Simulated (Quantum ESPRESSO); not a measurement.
# AlP (F-43m): phonons by level of theory, part 4 of 4

How much do the vibrations of AlP (F-43m) move from one level of theory to another?

Quantum ESPRESSO 7.5; DFT LDA, scalar-relativistic, plane waves, PseudoDojo norm-conserving pseudopotentials.

So far, highest optical zone-centre mode (no LO-TO term) (cm⁻¹): step 6 (zone-centre analysis) 441; step 11 (PBE PseudoDojo norm-conserving, cell volume +4.5 %, cutoff 44 Ry) 428.

The database entry behind the starting cell differs from later determinations by our own check (0.1 to 0.3 % short, probably kX units), so it need not match the best structure at ambient conditions.

## (15) Self-consistent run for the response, LDA, GBRV ultrasoft

Level of this step: DFT LDA, scalar-relativistic, plane waves, GBRV ultrasoft pseudopotentials (Quantum ESPRESSO).

File scf.in:

```
&CONTROL
  calculation = 'scf'
  prefix      = 'x'
  outdir      = './tmp'
  pseudo_dir  = './pseudo'
  tprnfor     = .true.
  tstress     = .true.
/
&SYSTEM
  ibrav       = 0
  nat         = 2
  ntyp        = 2
  ecutwfc     = 40.0
  ecutrho     = 240.0
  occupations = 'fixed'
  nbnd        = 6
/
&ELECTRONS
  conv_thr         = 1.0d-12
  mixing_beta      = 0.7
  electron_maxstep = 100
/
ATOMIC_SPECIES
 Al     26.9815  Al.upf
 P      30.9738  P.upf
CELL_PARAMETERS angstrom
     0.000000000    2.716298725    2.716298725
     2.716298725    0.000000000    2.716298725
     2.716298725    2.716298725    0.000000000
ATOMIC_POSITIONS crystal
 Al     0.000000000   0.000000000   0.000000000
 P      0.250000000   0.250000000   0.250000000
K_POINTS automatic
 8 8 8 0 0 0
```

On the command line:

```
> OMP_NUM_THREADS=1 mpirun -n 4 pw.x -nk 4 -in scf.in > scf.out
```

What it wrote:

```text
[banners, grids, parts of the stress and lines that vanish by symmetry left out]
[banner, memory and clock lines left out]
Program PWSCF v.7.5

[...]
kinetic-energy cutoff     =      40.0000  Ry
     charge density cutoff     =     240.0000  Ry
     scf convergence threshold =      1.0E-12
[...]
Exchange-correlation=  SLA  PZ   NOGX NOGC
                           (   1   1   0   0   0   0   0)
[...]
24 Sym. Ops. (no inversion) found
[...]
number of k points=    29
[...]
End of self-consistent calculation
[...]
highest occupied, lowest unoccupied level (ev):     4.9750    6.3898
!    total energy              =     -22.29333253 Ry
[...]
convergence has been achieved in  11 iterations
[...]
atom    1 type  1   force =     0.00000000   -0.00000000   -0.00000000
     atom    2 type  2   force =    -0.00000000    0.00000000    0.00000000
     Total force =     0.000000     Total SCF correction =     0.000000
[...]
total   stress  (Ry/bohr**3)                   (kbar)     P=       -0.08
[...]
XML data file, charge density, pseudopotentials, collected wavefunctions
```

It took 2.8 s on 4 MPI ranks of Arm Neoverse V1, shared host.

Read from the output:

* pressure: -0.008 GPa

## (16) Zone-centre response, LDA, GBRV ultrasoft

It starts from a fresh copy of the ground state of step 15.

File ph.in:

```
phonons
&INPUTPH
  prefix = 'x'
  outdir = './tmp'
  fildyn = 'g.dyn'
  tr2_ph = 1.0d-18
  epsil  = .true.
/
0.000000000000 0.000000000000 0.000000000000
```

On the command line:

```
> OMP_NUM_THREADS=1 mpirun -n 4 ph.x -nk 4 -in ph.in > ph.out
```

What it wrote:

```text
[banners, grids, parts of the stress and lines that vanish by symmetry left out]
[banner, memory and clock lines left out]
Program PHONON v.7.5

[...]
Exchange-correlation= PZ
                           (   1   1   0   0   0   0   0)
[...]
kinetic-energy cut-off    =      40.0000  Ry
     charge density cut-off    =     240.0000  Ry
     convergence threshold     =      1.0E-18
[...]
Exchange-correlation= PZ
                           (   1   1   0   0   0   0   0)
[...]
q = (   0.0000000   0.0000000   0.0000000 )
     25 Sym.Ops. (with q -> -q+G )
     G cutoff =  320.3571  (  16889 G-vectors)     FFT grid: ( 36, 36, 36)
     G cutoff =  213.5714  (   9305 G-vectors)  smooth grid: ( 30, 30, 30)
     number of k points=    29
[...]
Mode symmetry, T_d (-43m)  point group:
[...]
Dielectric constant
[...]
End of electric fields calculation
          Dielectric constant in cartesian axis
[...]
Ey  (       -0.00000        2.19842        0.00000 )
      Ez  (        0.00000       -0.00000        2.19842 )
           atom    2  P     Mean Z*:       -2.25077
      Ex  (       -2.25077        0.00000       -0.00000 )
      Ey  (        0.00000       -2.25077        0.00000 )
      Ez  (        0.00000        0.00000       -2.25077 )
          Effective charges Sum: Mean:       -0.05235
[...]
Effective charges (d Force / dE) in cartesian axis with asr applied:
           atom    1  Al    Mean Z*:        2.22459
[...]
atom    2  P     Mean Z*:       -2.22459
[...]
q = (    0.000000000   0.000000000   0.000000000 )
[...]
freq (    1) =      -0.254860 [THz] =      -8.501212 [cm-1]
     freq (    2) =      -0.254860 [THz] =      -8.501212 [cm-1]
     freq (    3) =      -0.254860 [THz] =      -8.501212 [cm-1]
     freq (    4) =      13.234506 [THz] =     441.455616 [cm-1]
     freq (    5) =      13.234506 [THz] =     441.455616 [cm-1]
     freq (    6) =      13.234506 [THz] =     441.455616 [cm-1]
[...]
Mode symmetry, T_d (-43m)  point group:
     freq (   1-   3) =         -8.5  [cm-1]   --> T_2  G_15 P_4   I+R
     freq (   4-   6) =        441.5  [cm-1]   --> T_2  G_15 P_4   I+R
```

It took 26 s on 4 MPI ranks.

Read from the output:

```yaml
miss_of_the_charge_sum_rule: 0.05235 e
largest_acoustic_frequency_at_the_zone_centre_before_the_sum_rule: -8.5 cm⁻¹
highest_optical_zone_centre_mode_no_lo_to_term: 441.5 cm⁻¹
lowest_optical_zone_centre_mode: 441.5 cm⁻¹
mean_high_frequency_dielectric_constant: 8.627
largest_born_charge_in_size_third_of_the_trace: 2.251 e
```

Born charge (rows field, columns displacement), before the sum rule (e), principal values of the symmetric part by kind of site:

| atom | atoms with these values | low | middle | high | mean |
| --- | --- | --- | --- | --- | --- |
| Al1 | 1 | 2.20 | 2.20 | 2.20 | 2.20 |
| P2 | 1 | -2.25 | -2.25 | -2.25 | -2.25 |

In full for Al1:

```
2.20 0.00 0.00
0.00 2.20 0.00
0.00 0.00 2.20
```

The acoustic modes at Γ come out as far as 8.5 cm⁻¹ from zero, where they should vanish, a small numerical error; the Born charges miss their sum rule by 0.052 e, too much: mesh or cutoff is short for the field response.

## (17) Zone-centre analysis, LDA, GBRV ultrasoft

File dynmat.in:

```
&INPUT
  fildyn = 'g.dyn'
  asr    = 'simple'
  fileig = 'dynmat.eig'
  lperm  = .true.
/
```

On the command line:

```
> dynmat.x -in dynmat.in > dynmat.out
```

What it wrote:

```text
[banners, grids, parts of the stress and lines that vanish by symmetry left out]
[banner, memory and clock lines left out]
Program DYNMAT v.7.5

     Reading Dynamical Matrix from file g.dyn
     ...Force constants read
     ...epsilon and Z* read
     A direction for q was not specified:TO-LO splitting will be absent

     Polarizability (A^3 units)
     multiply by 0.282286 for Clausius-Mossotti correction
        24.329643   -0.000000    0.000000
        -0.000000   24.329643   -0.000000
[...]
IR activities are in (D/A)^2/amu units

# mode   [cm-1]    [THz]      IR
    1     -0.00   -0.0000    0.0000
    2      0.00    0.0000    0.0000
    3      0.00    0.0000    0.0000
    4    441.54   13.2369    7.9178
    5    441.54   13.2369    7.9178
    6    441.54   13.2369    7.9178

Electronic dielectric permittivity tensor (relative, adimensional)
[...]
... with zone-center polar mode contributions
[...]
0.000000   10.788551    0.000000
         0.000000    0.000000   10.788551
```

Run time: 0.44 s. Hardware: 1 thread.

Numbers from this step:

```yaml
mean_static_dielectric_constant: 10.79
```

Unit eigenvectors of the mass-weighted matrix after the sum rule; no LO-TO term. Modes at Γ, with each element's share of the kinetic energy:

| mode | frequency (cm⁻¹) | symmetry | Al % | P % |
| --- | --- | --- | --- | --- |
| 1 | 0.0 | acoustic | 47 | 53 |
| 2 | 0.0 | acoustic | 47 | 53 |
| 3 | 0.0 | acoustic | 47 | 53 |
| 4 | 441.5 | T2 | 53 | 47 |
| 5 | 441.5 | T2 | 53 | 47 |
| 6 | 441.5 | T2 | 53 | 47 |

With LDA and GBRV ultrasoft the highest optical mode lies at 442 cm⁻¹, +0.1 % from the first level, in a cell 0.3 % larger.

## (18) The LO-TO splitting (0 0 1)

File dynmat.in:

```
&INPUT
  fildyn = 'g.dyn'
  asr    = 'simple'
  fileig = 'dynmat.eig'
  q(1)   = 0.0
  q(2)   = 0.0
  q(3)   = 1.0
/
```

On the command line:

```
> dynmat.x -in dynmat.in > dynmat.out
```

What it wrote:

```text
[banner, memory and clock lines left out]
Program DYNMAT v.7.5

     Reading Dynamical Matrix from file g.dyn
     ...Force constants read
     ...epsilon and Z* read

     Polarizability (A^3 units)
     multiply by 0.282286 for Clausius-Mossotti correction
        24.329643   -0.000000    0.000000
        -0.000000   24.329643   -0.000000
         0.000000   -0.000000   24.329643

     IR activities are in (D/A)^2/amu units

# mode   [cm-1]    [THz]      IR
    1     -0.00   -0.0000    0.0000
    2      0.00    0.0000    0.0000
    3      0.00    0.0000    0.0000
    4    441.54   13.2369    7.9178
    5    441.54   13.2369    7.9178
    6    493.75   14.8021    7.9178
```

Run time: 0.45 s. Hardware: 1 thread.

Numbers from this step:

```yaml
highest_mode_moved_by_the_lo_to_term: 493.8 cm⁻¹
```

Zone-centre frequencies as printed; negative means imaginary. Modes:

| mode | frequency (cm⁻¹) |
| --- | --- |
| 1 | 0 |
| 2 | 0 |
| 3 | 0 |
| 4 | 441.5 |
| 5 | 441.5 |
| 6 | 493.8 |

The field moves one mode, from 442 to 494 cm⁻¹; the others stay.

## (19) The ladder

Simple sum rule. Levels:

| functional | potentials | ecutwfc (Ry) | k mesh | volume (Å³/atom) | pressure (GPa) | gap (eV) | optical mode 1 (cm⁻¹) | optical mode 2 (cm⁻¹) | optical mode 3 (cm⁻¹) | mean ε∞ | CPU time (s) |
| --- | --- | --- | --- | --- | --- | --- | --- | --- | --- | --- | --- |
| LDA | PseudoDojo norm-conserving | 48 | 8x8x8 | 19.98 | 0 | 1.42 | 441 | 441 | 441 | 8.56 | 69.9 |
| PBE | PseudoDojo norm-conserving | 44 | 8x8x8 | 20.87 | 0.01 | 1.625 | 428.4 | 428.4 | 428.4 | 8.331 | 70.1 |
| LDA | GBRV ultrasoft | 40 | 8x8x8 | 20.04 | -0.01 | 1.415 | 441.5 | 441.5 | 441.5 | 8.627 | 112.8 |

## (20) Outcome

```json
{"space group after relaxation": "F-43m", "volume per atom": "20.0 Å³", "gap on the k-mesh": "1.42 eV", "highest optical zone-centre mode (no LO-TO term)": "441.0 cm⁻¹", "highest mode moved by the LO-TO term (probably not converged in the k mesh)": "493.6 cm⁻¹", "mean high-frequency dielectric constant (probably not converged in the k mesh)": "8.56", "largest Born charge in size (third of the trace) (probably not converged in the k mesh)": "2.25 e", "mean static dielectric constant (probably not converged in the k mesh)": "10.7", "imaginary optical modes at the zone centre, first level (no q mesh in this session)": "none", "highest listed optical mode, LDA with PseudoDojo NC": "441.0 cm⁻¹", "highest listed optical mode, PBE with PseudoDojo NC": "428.4 cm⁻¹", "highest listed optical mode, LDA with GBRV ultrasoft": "441.5 cm⁻¹"}
```

Counted from their means, the levels span 4.4 % in volume and 3.0 % in the highest listed mode. At the LDA level the optical modes of AlP (F-43m) at the zone centre (no LO-TO term) lie at 441 cm⁻¹. Along the directions run, the highest mode that the macroscopic field moves lies at 494 cm⁻¹. Lattice motion raises the mean dielectric constant from 8.560 to 10.72. The Born charges miss their sum rule by 0.051 e, a sign that the k mesh or the cutoff is short for the field response. ε∞, the Born charges and what follows from them are probably not converged in the k mesh. The Lyddane-Sachs-Teller relation holds: (ωLO/ωTO)² is 1.25 and ε₀/ε∞ is 1.25. These are harmonic frequencies at zero temperature: anharmonic shifts and linewidths and thermal expansion are left out. The LDA runs differ in the fit of the correlation energy, Perdew-Zunger in some and Perdew-Wang in others.

[Host names and launcher messages were left out of these logs when they were recorded.]

[Logs are printed without paths, hosts, clocks, repeated set-up lines and the standing remarks that a program may print on its own settings, such as how far it seeks lower states.]

[Hosts, paths, dates, database ids (printed as entryN), source tags and the programs' standing remarks are cut or masked in the printed files.]
